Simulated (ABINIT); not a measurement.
# TePb (Fm-3m): a self-consistent loop beyond G0W0, cycle by cycle, part 4 of 4

Aim: iterate the self-energy on TePb (Fm-3m) and follow the gap from cycle to cycle.

ABINIT 10.8.3; PBE and many-body steps on it, plane waves. Known limits of the many-body steps: not at the basis limit; model gap, bands may invert with spin-orbit coupling; mesh may overstate the screening; no spin-orbit coupling; coarse k mesh.

So far. Step 20 (Self-consistent COHSEX, cycle 6): Against the cycle before, the gap moves by −0.017 eV.

### 22. Screening, 4×4×4 mesh, 132 bands, screening to 136.1 eV

This step: RPA screening on PBE from quasiparticle energies and orbitals, plane waves, norm-conserving pseudopotentials.

run.abi

```
acell 3*1.0 Angstrom
rprim 
  -0.000000000000 3.231000000000 3.231000000000
  3.231000000000 0.000000000000 3.231000000000
  3.231000000000 3.231000000000 0.000000000000
ntypat 2
znucl 52 82
natom 2
typat 1 2
xred 
  0.500000000000 0.500000000000 0.500000000000
  0.000000000000 0.000000000000 0.000000000000
pp_dirpath "pseudos"
pseudos "Te.upf, Pb.upf"
ecut 39
ngkpt 4 4 4
nshiftk 1
shiftk 0 0 0
kptopt 1
chksymbreak 0
istwfk *1
occopt 1
irdwfk 1
optdriver 3
nband 132
ecuteps 5
inclvkb 2
awtr 1
symchi 1
gwcalctyp 27
nfreqre 1
nfreqim 0
irdqps 1
nqptdm 7
qptdm 
  0.2500000000 0.0000000000 0.0000000000
  0.5000000000 0.0000000000 0.0000000000
  0.2500000000 0.2500000000 0.0000000000
  0.5000000000 0.2500000000 0.0000000000
  -0.2500000000 0.2500000000 0.0000000000
  0.5000000000 0.5000000000 0.0000000000
  -0.2500000000 0.5000000000 0.2500000000
indata_prefix "in"
outdata_prefix "out"
tmpdata_prefix "tmp"
```

mrgscr.stdin

```
2
merged
q0_SCR
out_SCR
1
```

Started as:

```
$ OMP_NUM_THREADS=1 mpirun -n 8 abinit run.abi > log; mrgscr < mrgscr.stdin
```

Numbers of over 12 decimals in the logs are rounded to 6 here.

The log of the run:

```text
.Version 10.8.3 of ABINIT. v10.8.2 released Aug 2026.

 Symmetries : space group Fm -3 m (#225); Bravais cF (face-center cubic)
[... echo of the input left out ...]
== DATASET  1 ==================================================================
-   mpi_nproc: 8, omp_nthreads: 1 (-1 if OMP is not activated)

--- !DatasetInfo
iteration_state: {dtset: 1, }
dimensions: {natom: 2, nkpt: 8, mband: 132, nsppol: 1, nspinor: 1, nspden: 1, mpw: 5346, }
cutoff_energies: {ecut:  39.0, pawecutdg:  -1.0, }
[...]
q-point number  1        q = ( 0.250000, 0.000000, 0.000000) [r.l.u.]
--------------------------------------------------------------------------------
[... chi0 elements left out ...]
  Average fulfillment of the sum rule on Im[epsilon] for q-point    2 :     81.22  [%]

--------------------------------------------------------------------------------
  q-point number  2        q = ( 0.500000, 0.000000, 0.000000) [r.l.u.]
--------------------------------------------------------------------------------
[... chi0 elements left out ...]
  Average fulfillment of the sum rule on Im[epsilon] for q-point    3 :     75.55  [%]

 [... 5 further q-points ...]
```

Run time: 54 s. Hardware: 8 MPI ranks of Intel Xeon Platinum 8488C (Sapphire Rapids), shared host; peak memory 2.7 GiB; 7.2 min of CPU time.

Numbers from this step:

```yaml
plasma_frequency: 30.66 eV
plane_waves_in_the_screening_matrix: 259
```

This screening reads the quasiparticle levels of the cycle before.

### 23. Self-consistent COHSEX, cycle 7

This step: self-consistent COHSEX on PBE, plane waves, norm-conserving pseudopotentials.

Changes to run.abi since step 22:

```diff
@@ -23,14 +23,10 @@
 irdwfk 1
-optdriver 3
+optdriver 4
 nband 132
-ecuteps 5
-inclvkb 2
-awtr 1
-symchi 1
 gwcalctyp 27
-nfreqre 1
-nfreqim 0
-irdqps 1
-nqptdm 7
-qptdm 
+ecutsigx 39
+symsigma 0
+nkptgw 8
+kptgw 
+  0.0000000000 0.0000000000 0.0000000000
   0.2500000000 0.0000000000 0.0000000000
@@ -42,2 +38,15 @@
   -0.2500000000 0.5000000000 0.2500000000
+bdgw 
+  19 30
+  19 30
+  19 30
+  19 30
+  19 30
+  19 30
+  19 30
+  19 30
+ecuteps 5
+irdscr 1
+irdqps 1
+rhoqpmix 0.3
 indata_prefix "in"
```

Started as:

```
$ OMP_NUM_THREADS=1 mpirun -n 8 abinit run.abi > log
```

The log of the run:

```text
.Version 10.8.3 of ABINIT. v10.8.2 released Aug 2026.

 Symmetries : space group Fm -3 m (#225); Bravais cF (face-center cubic)
[... echo of the input left out ...]
== DATASET  1 ==================================================================
-   mpi_nproc: 8, omp_nthreads: 1 (-1 if OMP is not activated)

--- !DatasetInfo
iteration_state: {dtset: 1, }
dimensions: {natom: 2, nkpt: 8, mband: 132, nsppol: 1, nspinor: 1, nspden: 1, mpw: 5346, }
cutoff_energies: {ecut:  39.0, pawecutdg:  -1.0, }
[...]
.  kptgw no:  3; Maximum DeltaE = (  -0.002  -0.000) for band index:  9
[...]
.  kptgw no:  7; Maximum DeltaE = (  -0.001  -0.000) for band index:  9
.  kptgw no:  8; Maximum DeltaE = (  -0.001  -0.000) for band index: 11

== END DATASET(S) ==============================================================
================================================================================

 -outvars: echo values of variables after computation  --------
           etotal      0.0000000000E+00
            nband         132
             nkpt           8
          spgroup         225
 [... the other variables as echoed above ...]

 Calculation completed.
```

Wall time 1.7 min (8 MPI ranks); peak memory 3.4 GiB; 14 min of CPU time.

Numbers from this step:

- quasiparticle gap on the mesh: 1.311 eV
- gap of the density functional on the mesh: 0.7388 eV
- k of the valence top: 0.5, 0, 0
- k of the conduction bottom: 0.5, 0, 0
- least direct quasiparticle gap on the computed points: 1.311 eV

Against the cycle before, the gap moves by −0.005 eV.

### 24. The runs together

Times are wall times on 8 MPI ranks of Intel Xeon Platinum 8488C (Sapphire Rapids), shared host, good to a factor of about two. A run's time includes the screening step that it read.

```tsv
run	mesh	bands	screening cutoff (eV)	DFT gap (eV)	gap on the mesh (eV)	direct (eV)	ε∞ used	time
G0W0	4×4×4	132	136.1	0.739	0.865	0.865	38.54	2.4 min
self-consistent COHSEX, cycle 1	4×4×4	132	136.1	0.739	1.210	1.210	38.54	4.4 min
self-consistent COHSEX, cycle 2	4×4×4	132	136.1	0.739	1.385	1.385	27.38	4.5 min
self-consistent COHSEX, cycle 3	4×4×4	132	136.1	0.739	1.399	1.399	25.81	3.7 min
self-consistent COHSEX, cycle 4	4×4×4	132	136.1	0.739	1.366	1.366	25.77	4 min
self-consistent COHSEX, cycle 5	4×4×4	132	136.1	0.739	1.333	1.333	26.09	3.4 min
self-consistent COHSEX, cycle 6	4×4×4	132	136.1	0.739	1.316	1.316	26.38	2.9 min
self-consistent COHSEX, cycle 7	4×4×4	132	136.1	0.739	1.311	1.311	26.52	2.9 min
```

### 25. Results

```
G0W0                            : 0.865 eV
self-consistent COHSEX, cycle 1 : 1.210 eV
self-consistent COHSEX, cycle 2 : 1.385 eV
self-consistent COHSEX, cycle 3 : 1.399 eV
self-consistent COHSEX, cycle 4 : 1.366 eV
self-consistent COHSEX, cycle 5 : 1.333 eV
self-consistent COHSEX, cycle 6 : 1.316 eV
self-consistent COHSEX, cycle 7 : 1.311 eV
known limits                    : not at the basis limit; model gap, bands may invert with spin-orbit coupling; mesh may overstate the screening; no spin-orbit coupling; coarse k mesh
```

**Reading.** Only the bands that the input lists are updated; the others, empty or deep, keep the functional's energies or take a rigid shift. Self-consistent COHSEX ends at 1.31 eV, +0.45 eV from G0W0, after 7 cycles that took 24 min beside the first screening; the last moved the gap by 0.005 eV. Against experiment, by self-consistent COHSEX, cycle 7: the direct gap of 1.31 eV lies +1.12 eV from the measured 0.19 eV (direct, 4 K, quoted 2017); the gap of 1.31 eV lies +0.94 eV from the measured 0.37 eV (transport, 2015); the direct gap of 1.31 eV lies +0.99 eV from the measured 0.32 eV (direct, 300 K, quoted 2017). An exciton line or allowed optical edge lies below the quasiparticle gap by the binding energy; a forbidden edge can push the onset above it. These are gaps on the mesh, at modest bands and cutoff. The calculation has static nuclei and no excitons; a measured gap holds zero-point and thermal motion, which in such lone-pair compounds can raise it as well as lower it. With atoms this heavy the missing spin-orbit coupling can matter too. Bands and cutoff are finite, so the gap is not at the basis limit. The miss can reach some tenths of an eV and take either sign; the mesh is an error of its own. The 4×4×4 mesh is coarse for this cell, which bears on the long-range parts of exchange and screening. Where an edge is built on 6p states of lead, bismuth or thallium, scalar-relativistic gaps usually stand too wide, by a few tenths to over one eV. With atoms this heavy and so narrow a gap, spin-orbit coupling can invert the bands. These scalar-relativistic gaps are then model values, not to be set against experiment, and a spin-orbit change taken from DFT can't simply be added. The RPA ε∞ on this mesh reaches over 25; with a narrow direct gap a coarse mesh can overstate it, and the correction is then too small. In the updated screening the q = 0 part is built from Kohn-Sham bands under a rigid shift, the other q from the quasiparticle levels.

[Paths, hosts, dates, memory and timing lines, banners, echoed tables and standing remarks are left out of the program output.]

[Logs are printed without paths, hosts, clocks, repeated set-up lines and the standing remarks that a program may print on its own settings, such as how far it seeks lower states.]

[Runs of the session that timed out or met a known fault of the program may be left out.]

[Hosts, paths, dates, database ids (printed as entryN), source tags and the programs' standing remarks are cut or masked in the printed files.]

[G0W0 gaps are taken among the corrected bands and points alone; a level outside them can change the order at an edge.]

[Where the unnamed code stands beside ABINIT at settings called matched, ABINIT's density can come from a denser mesh and the files from another edition; pairs whose starting gaps differed by over 0.03 eV were left out, so agreement reads better than it is.]
